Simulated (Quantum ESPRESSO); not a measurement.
# PrIn: the choice of smearing

How much do the magnetic results of PrIn hang on the smearing?

Main program and level: Quantum ESPRESSO 7.5; PBE; plane waves with SSSP 1.3 efficiency PBE potentials, no spin-orbit coupling (settings of the first rung).

Report form: the programs' logs are mostly left out.

**1. The structure**

The structure is cubic, space group Pm-3m (No. 221). The conventional cell has a = 3.899 Å, b = 3.899 Å, c = 3.899 Å, α = 90.00°, β = 90.00°, γ = 90.00°. Nearest to Pr lie 8 In at 3.38 Å. Nearest to In lie 8 Pr at 3.38 Å. Farther neighbours are not listed.

The cell comes from Materials Project 2023-11-01, a database of computed structures, and need not be the stable phase.

**2. Rung 1, start ferro +**

Contents of pw.in:

```
&CONTROL
  calculation = 'scf'
  prefix = 'pwscf'
  outdir = './tmp'
  pseudo_dir = './pseudo'
  disk_io = 'nowf'
  tprnfor = .true.
  tstress = .true.
/
&SYSTEM
  ibrav = 0
  celldm(1) = 8
  nat = 2
  ntyp = 2
  ecutwfc = 50
  ecutrho = 400
  nbnd = 21
  occupations = 'smearing'
  smearing = 'fd'
  degauss = 0.02204959
  nspin = 2
  starting_magnetization(1) = 0.1538
  starting_magnetization(2) = 0
/
&ELECTRONS
  conv_thr = 4d-09
  electron_maxstep = 150
  mixing_beta = 0.3
/
ATOMIC_SPECIES
Pr    140.9077 Pr.paw.z_13.atompaw.wentzcovitch.v1.2.upf
In    114.8180 In.pbe-dn-rrkjus_psl.0.2.2.UPF
CELL_PARAMETERS alat
   0.9209415555110    0.0000000000000    0.0000000000000
   0.0000000000000    0.9209415555110    0.0000000000000
   0.0000000000000    0.0000000000000    0.9209415555110
ATOMIC_POSITIONS crystal
Pr      0.5000000000    0.5000000000    0.5000000000
In      0.0000000000    0.0000000000    0.0000000000
K_POINTS automatic
8 8 8 0 0 0
```

Command:

```
OMP_NUM_THREADS=1 mpirun -n 4 pw.x -nk 4 -in pw.in > pw.out
```

Elapsed: 57 s, on 4 MPI ranks of Intel Xeon Platinum 8375C at 2.90GHz (Ice Lake), shared host; peak memory 0.87 GiB.

Spin moment in the atom's sphere by atom:

| atom | spin moment in the atom's sphere (μB) |
| --- | --- |
| Pr1 | 2.24 |
| In2 | 0.01 |

Numbers from this step:

```
magnetization : 2.43 μB
final state   : ferromagnetic
```

**3. Rung 1, start antiferro q=(0,1/2,1/2) +-**

The wavevector q is in fractions of the reciprocal vectors of the crystal's primitive cell, as the cells of these inputs are built from it; moments change sign between cells as cos(2π q·R).

Contents of pw.in:

```
&CONTROL
  calculation = 'scf'
  prefix = 'pwscf'
  outdir = './tmp'
  pseudo_dir = './pseudo'
  disk_io = 'nowf'
  tprnfor = .true.
  tstress = .true.
/
&SYSTEM
  ibrav = 0
  celldm(1) = 8
  nat = 4
  ntyp = 3
  ecutwfc = 50
  ecutrho = 400
  nbnd = 35
  occupations = 'smearing'
  smearing = 'fd'
  degauss = 0.02204959
  nspin = 2
  starting_magnetization(1) = 0.1538
  starting_magnetization(2) = -0.1538
  starting_magnetization(3) = 0
/
&ELECTRONS
  conv_thr = 8d-09
  electron_maxstep = 150
  mixing_beta = 0.3
/
ATOMIC_SPECIES
Pr1   140.9077 Pr.paw.z_13.atompaw.wentzcovitch.v1.2.upf
Pr2   140.9077 Pr.paw.z_13.atompaw.wentzcovitch.v1.2.upf
In    114.8180 In.pbe-dn-rrkjus_psl.0.2.2.UPF
CELL_PARAMETERS alat
   0.9209415555110    0.0000000000000    0.0000000000000
   0.0000000000000    1.8418831110221    0.0000000000000
   0.0000000000000    0.9209415555110    0.9209415555110
ATOMIC_POSITIONS crystal
Pr1     0.5000000000    0.0000000000    0.5000000000
Pr2     0.5000000000    0.5000000000    0.5000000000
In      0.0000000000    0.0000000000    0.0000000000
In      0.0000000000    0.5000000000    0.0000000000
K_POINTS automatic
8 4 8 0 0 0
```

It took 5.1 min on 4 MPI ranks; peak memory 1.7 GiB; 20 min of CPU time.

Spin moment in the atom's sphere by atom:

| atom | spin moment in the atom's sphere (μB) |
| --- | --- |
| Pr1 | 2.25 |
| Pr2 | -2.25 |
| In3 | 0.00 |
| In4 | 0.00 |

Numbers from this step:

```yaml
magnetization: 0 μB
final_state: antiferromagnetic
```

**4. Rung 2, start ferro +**

Contents of pw.in:

```
&CONTROL
  calculation = 'scf'
  prefix = 'pwscf'
  outdir = './tmp'
  pseudo_dir = './pseudo'
  disk_io = 'nowf'
  tprnfor = .true.
  tstress = .true.
/
&SYSTEM
  ibrav = 0
  celldm(1) = 8
  nat = 2
  ntyp = 2
  ecutwfc = 50
  ecutrho = 400
  nbnd = 21
  occupations = 'smearing'
  smearing = 'fd'
  degauss = 0.00734986
  nspin = 2
  starting_magnetization(1) = 0.1538
  starting_magnetization(2) = 0
/
&ELECTRONS
  conv_thr = 4d-09
  electron_maxstep = 150
  mixing_beta = 0.3
/
ATOMIC_SPECIES
Pr    140.9077 Pr.paw.z_13.atompaw.wentzcovitch.v1.2.upf
In    114.8180 In.pbe-dn-rrkjus_psl.0.2.2.UPF
CELL_PARAMETERS alat
   0.9209415555110    0.0000000000000    0.0000000000000
   0.0000000000000    0.9209415555110    0.0000000000000
   0.0000000000000    0.0000000000000    0.9209415555110
ATOMIC_POSITIONS crystal
Pr      0.5000000000    0.5000000000    0.5000000000
In      0.0000000000    0.0000000000    0.0000000000
K_POINTS automatic
8 8 8 0 0 0
```

Run time: 42 s. Hardware: 4 MPI ranks; peak memory 0.86 GiB.

Numbers from this step:

```
magnetization  : 2.618 μB
final state    : ferromagnetic
largest moment : 2.342 μB
```

**5. Rung 2, start antiferro q=(0,1/2,1/2) +-**

Contents of pw.in:

```
&CONTROL
  calculation = 'scf'
  prefix = 'pwscf'
  outdir = './tmp'
  pseudo_dir = './pseudo'
  disk_io = 'nowf'
  tprnfor = .true.
  tstress = .true.
/
&SYSTEM
  ibrav = 0
  celldm(1) = 8
  nat = 4
  ntyp = 3
  ecutwfc = 50
  ecutrho = 400
  nbnd = 35
  occupations = 'smearing'
  smearing = 'fd'
  degauss = 0.00734986
  nspin = 2
  starting_magnetization(1) = 0.1538
  starting_magnetization(2) = -0.1538
  starting_magnetization(3) = 0
/
&ELECTRONS
  conv_thr = 8d-09
  electron_maxstep = 150
  mixing_beta = 0.3
/
ATOMIC_SPECIES
Pr1   140.9077 Pr.paw.z_13.atompaw.wentzcovitch.v1.2.upf
Pr2   140.9077 Pr.paw.z_13.atompaw.wentzcovitch.v1.2.upf
In    114.8180 In.pbe-dn-rrkjus_psl.0.2.2.UPF
CELL_PARAMETERS alat
   0.9209415555110    0.0000000000000    0.0000000000000
   0.0000000000000    1.8418831110221    0.0000000000000
   0.0000000000000    0.9209415555110    0.9209415555110
ATOMIC_POSITIONS crystal
Pr1     0.5000000000    0.0000000000    0.5000000000
Pr2     0.5000000000    0.5000000000    0.5000000000
In      0.0000000000    0.0000000000    0.0000000000
In      0.0000000000    0.5000000000    0.0000000000
K_POINTS automatic
8 4 8 0 0 0
```

Run time: 7.4 min. Hardware: 4 MPI ranks; peak memory 1.7 GiB; 30 min of CPU time.

This step gave:

| Item | Value |
| --- | --- |
| magnetization | 0 μB |
| final state | antiferromagnetic |
| largest moment | 2.293 μB |

**6. Rung 3, start ferro +**

Contents of pw.in:

```
&CONTROL
  calculation = 'scf'
  prefix = 'pwscf'
  outdir = './tmp'
  pseudo_dir = './pseudo'
  disk_io = 'nowf'
  tprnfor = .true.
  tstress = .true.
/
&SYSTEM
  ibrav = 0
  celldm(1) = 8
  nat = 2
  ntyp = 2
  ecutwfc = 50
  ecutrho = 400
  nbnd = 21
  occupations = 'smearing'
  smearing = 'fd'
  degauss = 0.00183747
  nspin = 2
  starting_magnetization(1) = 0.1538
  starting_magnetization(2) = 0
/
&ELECTRONS
  conv_thr = 4d-09
  electron_maxstep = 150
  mixing_beta = 0.3
/
ATOMIC_SPECIES
Pr    140.9077 Pr.paw.z_13.atompaw.wentzcovitch.v1.2.upf
In    114.8180 In.pbe-dn-rrkjus_psl.0.2.2.UPF
CELL_PARAMETERS alat
   0.9209415555110    0.0000000000000    0.0000000000000
   0.0000000000000    0.9209415555110    0.0000000000000
   0.0000000000000    0.0000000000000    0.9209415555110
ATOMIC_POSITIONS crystal
Pr      0.5000000000    0.5000000000    0.5000000000
In      0.0000000000    0.0000000000    0.0000000000
K_POINTS automatic
8 8 8 0 0 0
```

The job ended after 46 s (4 MPI ranks; peak memory 0.87 GiB).

This step gave:

- magnetization: 2.709 μB
- final state: ferromagnetic
- largest moment: 2.384 μB

**7. Rung 3, start antiferro q=(0,1/2,1/2) +-**

Contents of pw.in:

```
&CONTROL
  calculation = 'scf'
  prefix = 'pwscf'
  outdir = './tmp'
  pseudo_dir = './pseudo'
  disk_io = 'nowf'
  tprnfor = .true.
  tstress = .true.
/
&SYSTEM
  ibrav = 0
  celldm(1) = 8
  nat = 4
  ntyp = 3
  ecutwfc = 50
  ecutrho = 400
  nbnd = 35
  occupations = 'smearing'
  smearing = 'fd'
  degauss = 0.00183747
  nspin = 2
  starting_magnetization(1) = 0.1538
  starting_magnetization(2) = -0.1538
  starting_magnetization(3) = 0
/
&ELECTRONS
  conv_thr = 8d-09
  electron_maxstep = 150
  mixing_beta = 0.3
/
ATOMIC_SPECIES
Pr1   140.9077 Pr.paw.z_13.atompaw.wentzcovitch.v1.2.upf
Pr2   140.9077 Pr.paw.z_13.atompaw.wentzcovitch.v1.2.upf
In    114.8180 In.pbe-dn-rrkjus_psl.0.2.2.UPF
CELL_PARAMETERS alat
   0.9209415555110    0.0000000000000    0.0000000000000
   0.0000000000000    1.8418831110221    0.0000000000000
   0.0000000000000    0.9209415555110    0.9209415555110
ATOMIC_POSITIONS crystal
Pr1     0.5000000000    0.0000000000    0.5000000000
Pr2     0.5000000000    0.5000000000    0.5000000000
In      0.0000000000    0.0000000000    0.0000000000
In      0.0000000000    0.5000000000    0.0000000000
K_POINTS automatic
8 4 8 0 0 0
```

It took 9.2 min on 4 MPI ranks; peak memory 1.7 GiB.

Numbers from this step:

* magnetization: 0.073 μB
* final state: antiferromagnetic
* largest moment: 2.296 μB

**8. Rung 4, start ferro +**

Contents of pw.in:

```
&CONTROL
  calculation = 'scf'
  prefix = 'pwscf'
  outdir = './tmp'
  pseudo_dir = './pseudo'
  disk_io = 'nowf'
  tprnfor = .true.
  tstress = .true.
/
&SYSTEM
  ibrav = 0
  celldm(1) = 8
  nat = 2
  ntyp = 2
  ecutwfc = 50
  ecutrho = 400
  nbnd = 21
  occupations = 'smearing'
  smearing = 'gaussian'
  degauss = 0.00999582
  nspin = 2
  starting_magnetization(1) = 0.1538
  starting_magnetization(2) = 0
/
&ELECTRONS
  conv_thr = 4d-09
  electron_maxstep = 150
  mixing_beta = 0.3
/
ATOMIC_SPECIES
Pr    140.9077 Pr.paw.z_13.atompaw.wentzcovitch.v1.2.upf
In    114.8180 In.pbe-dn-rrkjus_psl.0.2.2.UPF
CELL_PARAMETERS alat
   0.9209415555110    0.0000000000000    0.0000000000000
   0.0000000000000    0.9209415555110    0.0000000000000
   0.0000000000000    0.0000000000000    0.9209415555110
ATOMIC_POSITIONS crystal
Pr      0.5000000000    0.5000000000    0.5000000000
In      0.0000000000    0.0000000000    0.0000000000
K_POINTS automatic
8 8 8 0 0 0
```

It took 73 s on 4 MPI ranks; peak memory 0.86 GiB; 4.8 min of CPU time.

This step gave:

```
magnetization  : 2.675 μB
final state    : ferromagnetic
largest moment : 2.369 μB
```

**9. Rung 4, start antiferro q=(0,1/2,1/2) +-**

Contents of pw.in:

```
&CONTROL
  calculation = 'scf'
  prefix = 'pwscf'
  outdir = './tmp'
  pseudo_dir = './pseudo'
  disk_io = 'nowf'
  tprnfor = .true.
  tstress = .true.
/
&SYSTEM
  ibrav = 0
  celldm(1) = 8
  nat = 4
  ntyp = 3
  ecutwfc = 50
  ecutrho = 400
  nbnd = 35
  occupations = 'smearing'
  smearing = 'gaussian'
  degauss = 0.00999582
  nspin = 2
  starting_magnetization(1) = 0.1538
  starting_magnetization(2) = -0.1538
  starting_magnetization(3) = 0
/
&ELECTRONS
  conv_thr = 8d-09
  electron_maxstep = 150
  mixing_beta = 0.3
/
ATOMIC_SPECIES
Pr1   140.9077 Pr.paw.z_13.atompaw.wentzcovitch.v1.2.upf
Pr2   140.9077 Pr.paw.z_13.atompaw.wentzcovitch.v1.2.upf
In    114.8180 In.pbe-dn-rrkjus_psl.0.2.2.UPF
CELL_PARAMETERS alat
   0.9209415555110    0.0000000000000    0.0000000000000
   0.0000000000000    1.8418831110221    0.0000000000000
   0.0000000000000    0.9209415555110    0.9209415555110
ATOMIC_POSITIONS crystal
Pr1     0.5000000000    0.0000000000    0.5000000000
Pr2     0.5000000000    0.5000000000    0.5000000000
In      0.0000000000    0.0000000000    0.0000000000
In      0.0000000000    0.5000000000    0.0000000000
K_POINTS automatic
8 4 8 0 0 0
```

Elapsed: 9.3 min, on 4 MPI ranks; peak memory 1.7 GiB.

This step gave:

```yaml
magnetization: 0.049 μB
final_state: antiferromagnetic
largest_moment: 2.296 μB
```

**10. Rung 5, start ferro +**

Contents of pw.in:

```
&CONTROL
  calculation = 'scf'
  prefix = 'pwscf'
  outdir = './tmp'
  pseudo_dir = './pseudo'
  disk_io = 'nowf'
  tprnfor = .true.
  tstress = .true.
/
&SYSTEM
  ibrav = 0
  celldm(1) = 8
  nat = 2
  ntyp = 2
  ecutwfc = 50
  ecutrho = 400
  nbnd = 21
  occupations = 'smearing'
  smearing = 'mp'
  degauss = 0.01469973
  nspin = 2
  starting_magnetization(1) = 0.1538
  starting_magnetization(2) = 0
/
&ELECTRONS
  conv_thr = 4d-09
  electron_maxstep = 150
  mixing_beta = 0.3
/
ATOMIC_SPECIES
Pr    140.9077 Pr.paw.z_13.atompaw.wentzcovitch.v1.2.upf
In    114.8180 In.pbe-dn-rrkjus_psl.0.2.2.UPF
CELL_PARAMETERS alat
   0.9209415555110    0.0000000000000    0.0000000000000
   0.0000000000000    0.9209415555110    0.0000000000000
   0.0000000000000    0.0000000000000    0.9209415555110
ATOMIC_POSITIONS crystal
Pr      0.5000000000    0.5000000000    0.5000000000
In      0.0000000000    0.0000000000    0.0000000000
K_POINTS automatic
8 8 8 0 0 0
```

Run time: 48 s. Hardware: 4 MPI ranks; peak memory 0.86 GiB; 3.2 min of CPU time.

This step gave:

| Property | Result |
| --- | --- |
| magnetization | 2.691 μB |
| final state | ferromagnetic |
| largest moment | 2.376 μB |

**11. Rung 5, start antiferro q=(0,1/2,1/2) +-**

Contents of pw.in:

```
&CONTROL
  calculation = 'scf'
  prefix = 'pwscf'
  outdir = './tmp'
  pseudo_dir = './pseudo'
  disk_io = 'nowf'
  tprnfor = .true.
  tstress = .true.
/
&SYSTEM
  ibrav = 0
  celldm(1) = 8
  nat = 4
  ntyp = 3
  ecutwfc = 50
  ecutrho = 400
  nbnd = 35
  occupations = 'smearing'
  smearing = 'mp'
  degauss = 0.01469973
  nspin = 2
  starting_magnetization(1) = 0.1538
  starting_magnetization(2) = -0.1538
  starting_magnetization(3) = 0
/
&ELECTRONS
  conv_thr = 8d-09
  electron_maxstep = 150
  mixing_beta = 0.3
/
ATOMIC_SPECIES
Pr1   140.9077 Pr.paw.z_13.atompaw.wentzcovitch.v1.2.upf
Pr2   140.9077 Pr.paw.z_13.atompaw.wentzcovitch.v1.2.upf
In    114.8180 In.pbe-dn-rrkjus_psl.0.2.2.UPF
CELL_PARAMETERS alat
   0.9209415555110    0.0000000000000    0.0000000000000
   0.0000000000000    1.8418831110221    0.0000000000000
   0.0000000000000    0.9209415555110    0.9209415555110
ATOMIC_POSITIONS crystal
Pr1     0.5000000000    0.0000000000    0.5000000000
Pr2     0.5000000000    0.5000000000    0.5000000000
In      0.0000000000    0.0000000000    0.0000000000
In      0.0000000000    0.5000000000    0.0000000000
K_POINTS automatic
8 4 8 0 0 0
```

Wall time 7.9 min (4 MPI ranks); peak memory 1.7 GiB.

Numbers from this step:

```
magnetization  : 0 μB
final state    : antiferromagnetic
largest moment : 2.298 μB
```

**12. Rung 6, start ferro +**

Contents of pw.in:

```
&CONTROL
  calculation = 'scf'
  prefix = 'pwscf'
  outdir = './tmp'
  pseudo_dir = './pseudo'
  disk_io = 'nowf'
  tprnfor = .true.
  tstress = .true.
/
&SYSTEM
  ibrav = 0
  celldm(1) = 8
  nat = 2
  ntyp = 2
  ecutwfc = 50
  ecutrho = 400
  nbnd = 21
  occupations = 'smearing'
  smearing = 'mv'
  degauss = 0.01469973
  nspin = 2
  starting_magnetization(1) = 0.1538
  starting_magnetization(2) = 0
/
&ELECTRONS
  conv_thr = 4d-09
  electron_maxstep = 150
  mixing_beta = 0.3
/
ATOMIC_SPECIES
Pr    140.9077 Pr.paw.z_13.atompaw.wentzcovitch.v1.2.upf
In    114.8180 In.pbe-dn-rrkjus_psl.0.2.2.UPF
CELL_PARAMETERS alat
   0.9209415555110    0.0000000000000    0.0000000000000
   0.0000000000000    0.9209415555110    0.0000000000000
   0.0000000000000    0.0000000000000    0.9209415555110
ATOMIC_POSITIONS crystal
Pr      0.5000000000    0.5000000000    0.5000000000
In      0.0000000000    0.0000000000    0.0000000000
K_POINTS automatic
8 8 8 0 0 0
```

It took 45 s on 4 MPI ranks; peak memory 0.87 GiB; 3 min of CPU time.

Read from the output:

| Item | Value |
| --- | --- |
| magnetization | 2.657 μB |
| final state | ferromagnetic |
| largest moment | 2.358 μB |

**13. Rung 6, start antiferro q=(0,1/2,1/2) +-**

Contents of pw.in:

```
&CONTROL
  calculation = 'scf'
  prefix = 'pwscf'
  outdir = './tmp'
  pseudo_dir = './pseudo'
  disk_io = 'nowf'
  tprnfor = .true.
  tstress = .true.
/
&SYSTEM
  ibrav = 0
  celldm(1) = 8
  nat = 4
  ntyp = 3
  ecutwfc = 50
  ecutrho = 400
  nbnd = 35
  occupations = 'smearing'
  smearing = 'mv'
  degauss = 0.01469973
  nspin = 2
  starting_magnetization(1) = 0.1538
  starting_magnetization(2) = -0.1538
  starting_magnetization(3) = 0
/
&ELECTRONS
  conv_thr = 8d-09
  electron_maxstep = 150
  mixing_beta = 0.3
/
ATOMIC_SPECIES
Pr1   140.9077 Pr.paw.z_13.atompaw.wentzcovitch.v1.2.upf
Pr2   140.9077 Pr.paw.z_13.atompaw.wentzcovitch.v1.2.upf
In    114.8180 In.pbe-dn-rrkjus_psl.0.2.2.UPF
CELL_PARAMETERS alat
   0.9209415555110    0.0000000000000    0.0000000000000
   0.0000000000000    1.8418831110221    0.0000000000000
   0.0000000000000    0.9209415555110    0.9209415555110
ATOMIC_POSITIONS crystal
Pr1     0.5000000000    0.0000000000    0.5000000000
Pr2     0.5000000000    0.5000000000    0.5000000000
In      0.0000000000    0.0000000000    0.0000000000
In      0.0000000000    0.5000000000    0.0000000000
K_POINTS automatic
8 4 8 0 0 0
```

Wall time 11 min (4 MPI ranks); peak memory 1.7 GiB.

Read from the output:

```yaml
magnetization: -0.038 μB
final_state: antiferromagnetic
largest_moment: 2.292 μB
```

**14. A faulty input**

As a test, an input with a fault in it is run.

Contents of pw.in:

```
&CONTROL
  calculation = 'scf'
  prefix = 'pwscf'
  outdir = './tmp'
  pseudo_dir = './pseudo'
  disk_io = 'nowf'
  tprnfor = .true.
  tstress = .true.
/
&SYSTEM
  ibrav = 0
  nat = 2
  ntyp = 2
  input_dft = 'pbe96x'
  ecutwfc = 50
  ecutrho = 400
  nbnd = 21
  occupations = 'smearing'
  smearing = 'fd'
  degauss = 0.00367493
  nspin = 2
  starting_magnetization(1) = 0.1538
  starting_magnetization(2) = 0
/
&ELECTRONS
  conv_thr = 4d-09
  electron_maxstep = 50
  mixing_beta = 0.3
/
ATOMIC_SPECIES
Pr    140.9077 Pr.paw.z_13.atompaw.wentzcovitch.v1.2.upf
In    114.8180 In.pbe-dn-rrkjus_psl.0.2.2.UPF
CELL_PARAMETERS angstrom
   3.8987302700    0.0000000000    0.0000000000
   0.0000000000    3.8987302700    0.0000000000
   0.0000000000    0.0000000000    3.8987302700
ATOMIC_POSITIONS crystal
Pr      0.5000000000    0.5000000000    0.5000000000
In      0.0000000000    0.0000000000    0.0000000000
K_POINTS automatic
8 8 8 0 0 0
```

Wall time 75 s (4 MPI ranks); peak memory 0.86 GiB.

Convergence was reached, yet the input spoils the result.

The fault in the input: a mistyped functional, which the program reads as gradient terms without local exchange and correlation.

**15. Side by side**

Ladder, by row:

| rung | smearing (eV) | state from the first start | state from the second start | second less first (meV a seeded atom) | moment, first (μB) | moment, second (μB) | CPU time (s) |
| --- | --- | --- | --- | --- | --- | --- | --- |
| 1 | fermi-dirac 0.3 | ferromagnetic | antiferromagnetic | 8.93 | 2.235 | 2.247 | 1453 |
| 2 | fermi-dirac 0.1 | ferromagnetic | antiferromagnetic | -0.5997 | 2.342 | 2.293 | 1954 |
| 3 | fermi-dirac 0.025 | ferromagnetic | antiferromagnetic | -17.89 | 2.384 | 2.296 | 2385 |
| 4 | gaussian 0.136 | ferromagnetic | antiferromagnetic | 1.827 | 2.369 | 2.296 | 2509 |
| 5 | methfessel-paxton 0.2 | ferromagnetic | antiferromagnetic | -11.29 | 2.376 | 2.298 | 2080 |
| 6 | cold 0.2 | ferromagnetic | antiferromagnetic | 4.039 | 2.358 | 2.292 | 2895 |

**16. What came out**

```yaml
range_of_the_largest_moment_first_start: 2.24 to 2.38 μB; second start 2.25 to 2.30 μB
range_of_cpu_time: 24 min to 48 min
range_of_the_energy_difference: -17.9 to 8.93 meV a seeded atom
```

What this shows: Between the smearings the moment of the first start moves by 0.15 μB and the difference by 27 meV; all share one mesh, which a narrow width needs finer. The sign of the difference changes along the ladder, so the order that comes out lowest hangs on the rung. Open 4f shells have many stationary orbital fillings, so the state need not be the lowest, and spin-only moments miss the orbital part. Without a U the 4f states are treated as itinerant, which they seldom are.

[Logs and program files are shortened in this print: banners, set-up blocks, solver, clock and traceback lines can be left out without a mark of their own.]

[Logs are printed without paths, hosts, clocks, repeated set-up lines and the standing remarks that a program may print on its own settings, such as how far it seeks lower states.]

[Hosts, paths, dates, database ids (printed as entryN), source tags and the programs' standing remarks are cut or masked in the printed files.]

[Where a cell is said to come from a database of computed structures, the database is the Materials Project.]
